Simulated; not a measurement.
LiTaO3 (R3c), computed twice by G0W0.

```xyz
10
Lattice="2.5770 1.4878 4.5943 -2.5770 1.4878 4.5943 0.0000 -2.9757 4.5943" Properties=species:S:1:pos:R:3 pbc="T T T"
Li    0.0000    0.0000    3.8703
Li    0.0000    0.0000   10.7618
Ta    0.0000    0.0000    0.0124
Ta    0.0000    0.0000    6.9039
O    -0.6299   -1.4430    5.5564
O     1.5647    0.1760    5.5564
O    -0.9348    1.2670    5.5564
O    -1.6422   -0.2208    7.8536
O     0.6299    1.5326    7.8536
O     1.0123   -1.3118    7.8536
```

The cell and positions come from the Crystallography Open Database and are kept as given unless a step says otherwise. Spin-orbit coupling is left out unless a run names it. PAW set soft_2, made with PBE.

The first (start LDA, 4×4×4 mesh, 269 empty bands, screening to 108 eV; 1 × NVIDIA H100 80GB HBM3 (shared by 6 runs) with 3 threads of AMD EPYC 7R13 (Zen 3), shared host) gave, on its mesh: starting gap 3.80 eV, G0W0 gap 5.46 eV, RPA ε∞ (mean) 4.97, 24 s.

**Question.** The second changes mesh from 4×4×4 to 2×2×2. What does it give?

It gave: starting gap 3.77 eV, G0W0 gap 5.42 eV, RPA ε∞ (mean) 5.30, 5.9 s. The G0W0 gap moves by −0.04 eV, −0.03 eV from the start and −0.01 eV from the correction. Σc changes by +0.15 eV at the valence top and −0.20 eV at the conduction bottom, and Σx − Vxc between them by +0.33 eV.

Limits: not at the basis limit; no spin-orbit coupling; coarse k mesh.

[Paths, hosts, dates, memory and timing lines, banners, echoed tables and standing remarks are left out of the program output.]

[Logs are printed without paths, hosts, clocks, repeated set-up lines and the standing remarks that a program may print on its own settings, such as how far it seeks lower states.]

[Runs of the session that timed out or met a known fault of the program may be left out.]

[Cells called generated may have been cut or substituted from an entry of the Crystallography Open Database or the Materials Project.]

[Hosts, paths, dates, database ids (printed as entryN), source tags and the programs' standing remarks are cut or masked in the printed files.]
